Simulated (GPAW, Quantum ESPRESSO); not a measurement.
# Li2O (Fm-3m): the O K absorption edge

Do two independent programs agree on the O K edge of Li2O (Fm-3m)? The same cell and functional are run with XSpectra and with GPAW.

Program: Quantum ESPRESSO 7.5. Level of theory: core-hole supercells, plane-wave PAW PBE (first program; GPAW 26.7.0 follows as the second). Results are calculated unless marked as measured.

### Step 1. The structure

It takes space group Fm-3m (No. 225, cubic). The conventional cell has a = 4.610 Å, b = 4.610 Å, c = 4.610 Å, α = 90.00°, β = 90.00°, γ = 90.00°. Nearest to O lie 8 Li at 2.00 Å. Nearest to Li lie 4 O at 2.00 Å. Farther neighbours and most contacts between anions are not listed.

### Step 2. The field without a hole (Quantum ESPRESSO)

The ground state comes first: it tells whether the system has a gap, which decides how the excited electron is treated.

The PAW data sets are made with ld1.x, with reconstruction data.

The input, scf.in:

```
&control
   calculation='scf', prefix='x', pseudo_dir='../pp', outdir='tmp', tprnfor=.true.
/
&system
   ibrav=0, nat=3, ntyp=2, nbnd=10
   ecutwfc=50, ecutrho=360
   occupations='smearing', smearing='mv', degauss=0.015
/
&electrons
   conv_thr=3.0e-08, electron_maxstep=120
   mixing_beta=0.5
/
ATOMIC_SPECIES
O3 1.0 O.pbe-n-kjpaw.UPF
Li 1.0 Li.pbe-sl-kjpaw.UPF
CELL_PARAMETERS angstrom
  0.00000000 2.30500000 2.30500000
  2.30500000 0.00000000 2.30500000
  2.30500000 2.30500000 0.00000000
ATOMIC_POSITIONS crystal
O3   0.00000000 0.00000000 0.00000000
Li   0.75000000 0.75000000 0.75000000
Li   0.25000000 0.25000000 0.25000000
K_POINTS automatic
10 10 10 0 0 0
```

Command:

```console
> OMP_NUM_THREADS=1 mpirun --oversubscribe --bind-to none -np 4 pw.x -nk 4 -in scf.in > scf.out
```

What it wrote:

```text
     [... banner and references ...]
using ibrav=0 with symmetry is DISCOURAGED, use correct ibrav instead

     G-vector sticks info
     --------------------

     Using Slab Decomposition

     bravais-lattice index     =            0
     lattice parameter (alat)  =       6.1601  a.u.
     unit-cell volume          =     165.2873 (a.u.)^3
     number of atoms/cell      =            3
     number of atomic types    =            2
     number of electrons       =        12.00
     number of Kohn-Sham states=           10
     kinetic-energy cutoff     =      50.0000  Ry
     charge density cutoff     =     360.0000  Ry
     scf convergence threshold =      3.0E-08
     mixing beta               =       0.5000
     number of iterations used =            8  plain     mixing
     Exchange-correlation= SLA  PW   PBX  PBC
                           (   1   4   3   4   0   0   0)

     celldm(1)=   6.160058  celldm(2)=   0.000000  celldm(3)=   0.000000
     celldm(4)=   0.000000  celldm(5)=   0.000000  celldm(6)=   0.000000

     crystal axes: (cart. coord. in units of alat)
               a(1) = (   0.000000   0.707107   0.707107 )
               a(2) = (   0.707107   0.000000   0.707107 )
               a(3) = (   0.707107   0.707107   0.000000 )

     reciprocal axes: (cart. coord. in units 2 pi/alat)
               b(1) = ( -0.707107  0.707107  0.707107 )
               b(2) = (  0.707107 -0.707107  0.707107 )
               b(3) = (  0.707107  0.707107 -0.707107 )

     ../pp/O.pbe-n-kjpaw.UPF
     Pseudo is Projector augmented-wave + core cor, Zval =  6.0
     Shape of augmentation charge: PSQ
     Using radial grid of 1095 points,  4 beta functions with:
                l(1) =   0
                l(2) =   0
                l(3) =   1
                l(4) =   1
     Q(r) pseudized with 0 coefficients

     PseudoPot. #2 for Li:     Pseudo is Projector augmented-wave, Zval =  3.0

     atomic species   valence    mass     pseudopotential
     O3                6.00     1.00000     O ( 1.00)
     Li                3.00     1.00000     Li( 1.00)

     48 Sym. Ops., with inversion, found

   Cartesian axes

     site n.     atom                  positions (alat units)
         1        O3     tau(   1) = (   0.0000000   0.0000000   0.0000000  )
         2        Li     tau(   2) = (   1.0606602   1.0606602   1.0606602  )
         3        Li     tau(   3) = (   0.3535534   0.3535534   0.3535534  )

     number of k points=    47  Marzari-Vanderbilt smearing, width (Ry)=  0.0150
                       cart. coord. in units 2pi/alat
        k(    1) = (   0.0000000   0.0000000   0.0000000), wk =   0.0020000
        k(    2) = (   0.0707107   0.0707107  -0.0707107), wk =   0.0160000
        k(    3) = (   0.1414214   0.1414214  -0.1414214), wk =   0.0160000
        k(    4) = (   0.2121320   0.2121320  -0.2121320), wk =   0.0160000
        k(    5) = (   0.2828427   0.2828427  -0.2828427), wk =   0.0160000
[...]
k(   45) = (  -0.1414214  -0.4242641   0.7071068), wk =   0.0480000
        k(   46) = (  -0.0707107  -0.3535534   0.6363961), wk =   0.0480000
        k(   47) = (  -0.7071068   0.2828427   0.0000000), wk =   0.0240000

     Dense  grid:    19195 G-vectors     FFT dimensions: (  40,  40,  40)

     Smooth grid:     7823 G-vectors     FFT dimensions: (  27,  27,  27)

     Initial potential from superposition of free atoms

     starting charge      11.9908, renormalised to      12.0000
     Starting wfcs are   14 randomized atomic wfcs
     Checking if some PAW data can be deallocated...

     per-process dynamical memory:    18.8 Mb

     Self-consistent Calculation

     iteration #  1     ecut=    50.00 Ry     beta= 0.50
     Davidson diagonalization with overlap
     ethr =  1.00E-02,  avg # of iterations =  3.7

     total energy              =     -71.82873689 Ry
     estimated scf accuracy    <       0.48347348 Ry

[...]
total energy              =     -72.01685906 Ry
     estimated scf accuracy    <       0.00000005 Ry

     iteration # 14     ecut=    50.00 Ry     beta= 0.50
     Davidson diagonalization with overlap
     ethr =  4.19E-10,  avg # of iterations =  4.9

     End of self-consistent calculation

          k = 0.0000 0.0000 0.0000 (   965 PWs)   bands (ev):

   -40.1531 -39.8166 -12.6614   2.7903   2.7903   2.7903   8.1081  14.7704
    14.7704  14.7704

          k = 0.0707 0.0707-0.0707 (   965 PWs)   bands (ev):

   -40.1435 -39.8236 -12.6423   2.4492   2.7427   2.7427   8.3823  14.7906
    14.9169  14.9169

          k = 0.1414 0.1414-0.1414 (   968 PWs)   bands (ev):

   -40.1162 -39.8444 -12.5904   1.6644   2.6232   2.6232   9.0751  14.7192
    15.1885  15.1885

          k = 0.2121 0.2121-0.2121 (   974 PWs)   bands (ev):

   -40.0747 -39.8776 -12.5224   0.8315   2.4850   2.4850  10.0199  14.3174
    15.2175  15.2175

          k = 0.2828 0.2828-0.2828 (   990 PWs)   bands (ev):

   -40.0246 -39.9210 -12.4639   0.2286   2.3799   2.3799  11.1210  13.5099
    15.0139  15.0139

          k =-0.3536-0.3536 0.3536 (   978 PWs)   bands (ev):

[...]
k = 0.1414-0.0000 0.0000 (   958 PWs)   bands (ev):

[...]
k = 0.2121 0.0707-0.0707 (   978 PWs)   bands (ev):

[...]
k =-0.2828-0.4243 0.4243 (   995 PWs)   bands (ev):

[...]
k =-0.2121-0.3536 0.3536 (   990 PWs)   bands (ev):

[...]
k =-0.1414-0.2828 0.2828 (   981 PWs)   bands (ev):

[...]
k =-0.0707-0.2121 0.2121 (   973 PWs)   bands (ev):

[...]
k = 0.0000-0.1414 0.1414 (   975 PWs)   bands (ev):

[...]
k = 0.2828-0.0000 0.0000 (   978 PWs)   bands (ev):

[...]
k = 0.0000-0.2828 0.2828 (   973 PWs)   bands (ev):

[...]
k = 0.4950 0.0707-0.0707 (   999 PWs)   bands (ev):

[...]
k = 0.5657-0.0000 0.0000 (   990 PWs)   bands (ev):

[...]
k = 0.0000-0.5657 0.5657 (   989 PWs)   bands (ev):

[...]
k =-0.7071 0.0000 0.0000 (   982 PWs)   bands (ev):

[...]
k = 0.2828 0.1414 0.0000 (   975 PWs)   bands (ev):

[...]
k = 0.3536 0.2121-0.0707 (   981 PWs)   bands (ev):

[...]
k = 0.4243 0.1414-0.0000 (   989 PWs)   bands (ev):

[...]
k = 0.0000-0.2828 0.4243 (   997 PWs)   bands (ev):

[...]
k =-0.0707-0.4950 0.6364 (   995 PWs)   bands (ev):

[...]
k = 0.0000-0.4243 0.5657 (   991 PWs)   bands (ev):

[...]
k =-0.7071 0.1414 0.0000 (   986 PWs)   bands (ev):

[...]
k =-0.1414-0.4243 0.7071 (   990 PWs)   bands (ev):

   -39.9953 -39.9400 -12.4007   0.7339   1.4124   1.6901   9.9198  13.5598
    16.5989  16.8887

          k =-0.0707-0.3536 0.6364 (   992 PWs)   bands (ev):

   -39.9670 -39.9669 -12.3891   0.7408   1.3855   1.5224  10.1277  13.2425
    16.7909  16.8672

          k =-0.7071 0.2828 0.0000 (   986 PWs)   bands (ev):

   -39.9834 -39.9495 -12.3848   0.9949   1.2652   1.3295   9.6773  13.6442
    16.7853  17.1563

     the Fermi energy is     4.1783 ev

!    total energy              =     -72.01685909 Ry
     total all-electron energy =      -180.863766 Ry
     estimated scf accuracy    <       0.00000002 Ry
     smearing contrib. (-TS)   =       0.00000000 Ry
     internal energy E=F+TS    =     -72.01685909 Ry

     The total energy is F=E-TS. E is the sum of the following terms:
     one-electron contribution =     -26.43142132 Ry
     hartree contribution      =      16.09837509 Ry
     xc contribution           =     -14.97801039 Ry
     ewald contribution        =     -37.29920307 Ry
     one-center paw contrib.   =      -9.40659939 Ry

     convergence has been achieved in  14 iterations

     Forces acting on atoms (cartesian axes, Ry/au):

     atom    1 type  1   force =    -0.00000000    0.00000000    0.00000000
     atom    2 type  2   force =     0.00000000   -0.00000000    0.00000000
     atom    3 type  2   force =    -0.00000000    0.00000000   -0.00000000

     Total force =     0.000000     Total SCF correction =     0.000000

     XML data file, charge density, pseudopotentials, collected wavefunctions

=------------------------------------------------------------------------------=
   JOB DONE.
=------------------------------------------------------------------------------=
```

Run time: 5.3 s. Hardware: 4 MPI ranks of Arm Neoverse V1, shared host; peak memory 0.06 GiB.

Absorbing atoms carry a label of their own (element plus a letter or digit), as the spectrum program needs them as separate species.

The mesh shows a gap of 5.00 eV, so the hole is first treated in a charged cell, without the excited electron.

### Step 3. Spectrum without a core hole, O atom 1 (Quantum ESPRESSO)

This cheap baseline ignores the attraction of the hole: it shows the absorber's empty states as they are in the ground state.

The absorber has 8 Li at 2.00 Å (cubic, site symmetry m-3m).

The input, xspectra.in:

```
&input_xspectra
   calculation='xanes_dipole', edge='K'
   prefix='x', outdir='tmp', xiabs=1, xe0=5.2904
   xonly_plot=.false., x_save_file='xanes.sav'
   xniter=3000, xcheck_conv=20, xerror=0.005
   xcoordcrys=.false., xepsilon(1)=1, xepsilon(2)=0, xepsilon(3)=0
/
&plot
   xnepoint=413, xemin=-10, xemax=45, terminator=.true., cut_occ_states=.true.
   xgamma=0.4
/
&pseudos
   filecore='../O.wfc'
/
&cut_occ
   cut_desmooth=0.1, cut_stepl=0.05, cut_stepu=0.05, cut_ierror=1e-5
/
8 8 8 0 0 0
```

Command:

```console
> OMP_NUM_THREADS=1 mpirun --oversubscribe --bind-to none -np 4 xspectra.x -nk 4 -in xspectra.in > xspectra.out
```

What it wrote:

```text
     [... banner and references ...]
Reading input_file

     calculation: xanes_dipole

     xepsilon  [cartesian coordinates]:   1.000000   0.000000   0.000000

     xonly_plot: FALSE
        => complete calculation: Lanczos + spectrum plot

     filecore (core-wavefunction file): ../O.wfc

     main plot parameters:
        cut_occ_states: TRUE
        gamma_mode:  constant
        -> using xgamma [eV]:  0.40
        xemin [eV]: -10.00
        xemax [eV]:  45.00
        xnepoint:  413
        xe0 [eV]:   5.290400 (energy zero read in input file)

[...]
Results of STEP 1 successfully written in x_save_file
     x_save_file name:
     ->  xanes.sav
     x_save_file version:  2

     ... End STEP 1 ...

     ... Begin STEP 2 ...

     The spectrum is calculated using the following parameters:
        xe0 [eV]:    5.2904
        the occupied states are elimintate from the spectrum
        xemin [eV]: -10.00
        xemax [eV]:  45.00
        xnepoint:  413
        constant broadening parameter [eV]:    0.400
        Core level energy [eV]:  -543.1
         (from electron binding energy of neutral atoms in X-ray data booklet)

     Cross-section successfully written in xanes.dat

     ... End STEP 2 ...

                                END JOB XSpectra
```

It took 14 s on 4 MPI ranks; peak memory 0.08 GiB; 55 s of CPU time.

The O K spectrum, O atom 1, no core hole (energy from the lowest empty level; intensity scaled to a mean of 1 over the first 20 eV; the points at xe0, where the cut of filled states can leave a spike, are interpolated):

```
E (eV)  intensity
  -2.0       0.05
  -1.5       0.06
  -1.0       0.07
  -0.5       0.10
   0.0       0.16
   0.5       0.31
   1.0       0.56
   1.5       0.93
   2.0       1.33
   2.5       1.54
   3.0       1.33
   3.5       0.91
   4.0       0.47
   4.5       0.36
   5.0       0.40
   5.5       0.61
   6.0       0.87
   6.5       1.12
   7.0       1.44
   7.5       2.07
   8.0       3.02
   8.5       3.71
   9.0       3.46
   9.5       2.40
  10.0       1.17
  10.5       0.68
  11.0       0.53
  11.5       0.46
  12.0       0.53
  12.5       0.59
  13.0       0.62
  13.5       0.66
  14.0       0.59
  14.5       0.52
  15.0       0.38
  15.5       0.30
  16.0       0.37
  16.5       0.51
  17.0       0.72
  17.5       1.07
  18.0       1.11
  18.5       0.75
  19.0       0.66
  19.5       0.59
  20.0       0.57
  20.5       0.85
  21.0       1.58
  21.5       2.03
  22.0       1.56
  22.5       1.10
  23.0       0.69
  23.5       0.42
  24.0       0.47
  24.5       0.52
  25.0       0.45
  25.5       0.44
  26.0       0.35
  26.5       0.41
  27.0       0.46
  27.5       0.47
  28.0       0.52
  28.5       0.53
  29.0       0.51
  29.5       0.66
  30.0       0.57
  30.5       0.42
  31.0       0.52
  31.5       0.58
  32.0       0.64
```

Main maxima below 24 eV (height): 2.6 eV (1.54), 8.6 eV (3.79), 13.4 eV (0.67), 17.8 eV (1.14) and 21.4 eV (2.03). A K edge sees empty p states on the absorber.

### Step 4. Another broadening

The final state's lifetime shortens with energy, so measured features broaden above the edge; the saved Lanczos coefficients are redrawn with a width that grows.

The input, xspectra_plot.in:

```
&input_xspectra
   calculation='xanes_dipole', edge='K'
   prefix='x', outdir='tmp', xiabs=1, xe0=5.2904
   xonly_plot=.true., x_save_file='xanes.sav'
   xniter=3000, xcheck_conv=20, xerror=0.005
   xcoordcrys=.false., xepsilon(1)=1, xepsilon(2)=0, xepsilon(3)=0
/
&plot
   xnepoint=413, xemin=-10, xemax=45, terminator=.true., cut_occ_states=.true.
   gamma_mode='variable', gamma_energy(1)=4, gamma_energy(2)=25, gamma_value(1)=0.3, gamma_value(2)=2.5
/
&pseudos
   filecore='../O.wfc'
/
&cut_occ
   cut_desmooth=0.1, cut_stepl=0.05, cut_stepu=0.05, cut_ierror=1e-5
/
8 8 8 0 0 0
```

Command:

```console
> OMP_NUM_THREADS=1 xspectra.x -in xspectra_plot.in > xspectra_plot.out
```

What it wrote:

```text
     [... banner and references ...]
Reading input_file
     -------------------------------------------------------------------------

     calculation: xanes_dipole

     xonly_plot: TRUE
        => only the spectrum plot

     main plot parameters:
        cut_occ_states: TRUE
        gamma_mode:  variable
        -> first, constant up to point ( 4.00, 0.30) [eV]
        -> then, linear up to point (25.00, 2.50) [eV]
        -> finally, constant up to xemax
        xemin [eV]: -10.00
        xemax [eV]:  45.00
        xnepoint:  413
[...]
xemin [eV]: -10.00
        xemax [eV]:  45.00
        xnepoint:  413
        energy-dependent broadening parameter:
         -> first, constant up to point ( 4.00, 0.30) [eV]
         -> then, linear up to point (25.00, 2.50) [eV]
         -> finally, constant up to xemax
        Core level energy [eV]:  -543.1
         (from electron binding energy of neutral atoms in X-ray data booklet)

     Cross-section successfully written in xanes.dat

     -------------------------------------------------------------------------
                                END JOB XSpectra
     -------------------------------------------------------------------------
[key lines of the parts left out:]
Fermi level [eV]:   2.7903
```

The job ended after 4.2 s (1 MPI rank; peak memory 0.06 GiB).

With a Lorentzian half width 0.3 eV up to 4 eV, rising linearly to 2.5 eV at 25 eV (counted from xe0, 2.5 eV below the zero used here), the maxima are 2.5 eV (1.56), 8.5 eV (2.52) and 21.3 eV (0.91).

### Step 5. Reference energy of the supercell (Quantum ESPRESSO)

The photon energy needs a difference of total energies, so the cell and mesh of the coming hole run are first run without a hole.

The input, scf.in:

```
&control
   calculation='scf', prefix='x', pseudo_dir='../pp', outdir='tmp', tprnfor=.true.
/
&system
   ibrav=0, nat=18, ntyp=2, nbnd=40
   ecutwfc=50, ecutrho=360
   occupations='fixed'
/
&electrons
   conv_thr=1.8e-07, electron_maxstep=120
   mixing_beta=0.5
/
ATOMIC_SPECIES
O 1.0 O.pbe-n-kjpaw.UPF
Li 1.0 Li.pbe-sl-kjpaw.UPF
CELL_PARAMETERS angstrom
  -2.30500000 -2.30500000 -4.61000000
  -2.30500000 -2.30500000 4.61000000
  -2.30500000 4.61000000 2.30500000
ATOMIC_POSITIONS crystal
O    0.00000000 0.00000000 0.00000000
O    0.66666667 0.00000000 0.33333333
O    0.50000000 0.50000000 0.00000000
O    0.33333333 0.00000000 0.66666667
O    0.16666667 0.50000000 0.33333333
O    0.83333333 0.50000000 0.66666667
Li   0.87500000 0.62500000 0.00000000
Li   0.54166667 0.62500000 0.33333333
Li   0.37500000 0.12500000 0.00000000
Li   0.20833333 0.62500000 0.66666667
Li   0.04166667 0.12500000 0.33333333
Li   0.70833333 0.12500000 0.66666667
Li   0.62500000 0.87500000 0.00000000
Li   0.29166667 0.87500000 0.33333333
Li   0.12500000 0.37500000 0.00000000
Li   0.95833333 0.87500000 0.66666667
Li   0.79166667 0.37500000 0.33333333
Li   0.45833333 0.37500000 0.66666667
K_POINTS automatic
4 4 4 0 0 0
```

Command:

```console
> OMP_NUM_THREADS=1 mpirun --oversubscribe --bind-to none -np 4 pw.x -nk 4 -in scf.in > scf.out
```

What it wrote:

```text
     [... banner and references ...]
[banner, memory and clock lines left out]
Found identity + ( -0.3333  0.0000  0.3333) symmetry
     This is a supercell, fractional translations are disabled
     using ibrav=0 with symmetry is DISCOURAGED, use correct ibrav instead

     G-vector sticks info

     bravais-lattice index     =            0
     lattice parameter (alat)  =      10.6695  a.u.
     unit-cell volume          =     991.7236 (a.u.)^3
     number of atoms/cell      =           18
[...]
atom    2 type  1   force =     0.00000139   -0.00000139    0.00000000
     atom    3 type  1   force =     0.00000000   -0.00000000    0.00000000
[...]
atom   17 type  2   force =     0.00000497    0.00000309   -0.00000870
     atom   18 type  2   force =     0.00000309    0.00000497   -0.00000870

     Total force =     0.000040     Total SCF correction =     0.000041
     SCF correction compared to forces is large: reduce conv_thr to get better values

     XML data file, charge density, pseudopotentials, collected wavefunctions
[key lines of the parts left out:]
!    total energy              =    -432.10115255 Ry
convergence has been achieved in  13 iterations
```

It took 63 s on 4 MPI ranks; peak memory 0.18 GiB.

Reference energy: -14764.661 eV with the cores included.

(Part 1 of 6 ends here.)

[Banner, clock and machine lines of the logs are left out without a mark of their own.]

[Logs are printed without paths, hosts, clocks, repeated set-up lines and the standing remarks that a program may print on its own settings, such as how far it seeks lower states.]

[Hosts, paths, dates, database ids (printed as entryN), source tags and the programs' standing remarks are cut or masked in the printed files.]

[Lists of maxima count a maximum above −3 eV only where it reaches 4 % of the highest in the window and stands out from its surroundings by 2 % of it (1.5 % where it reaches 55 %); shoulders and weaker maxima are passed over, and of the rest the first, up to two pre-edge ones and the few strongest are named.]
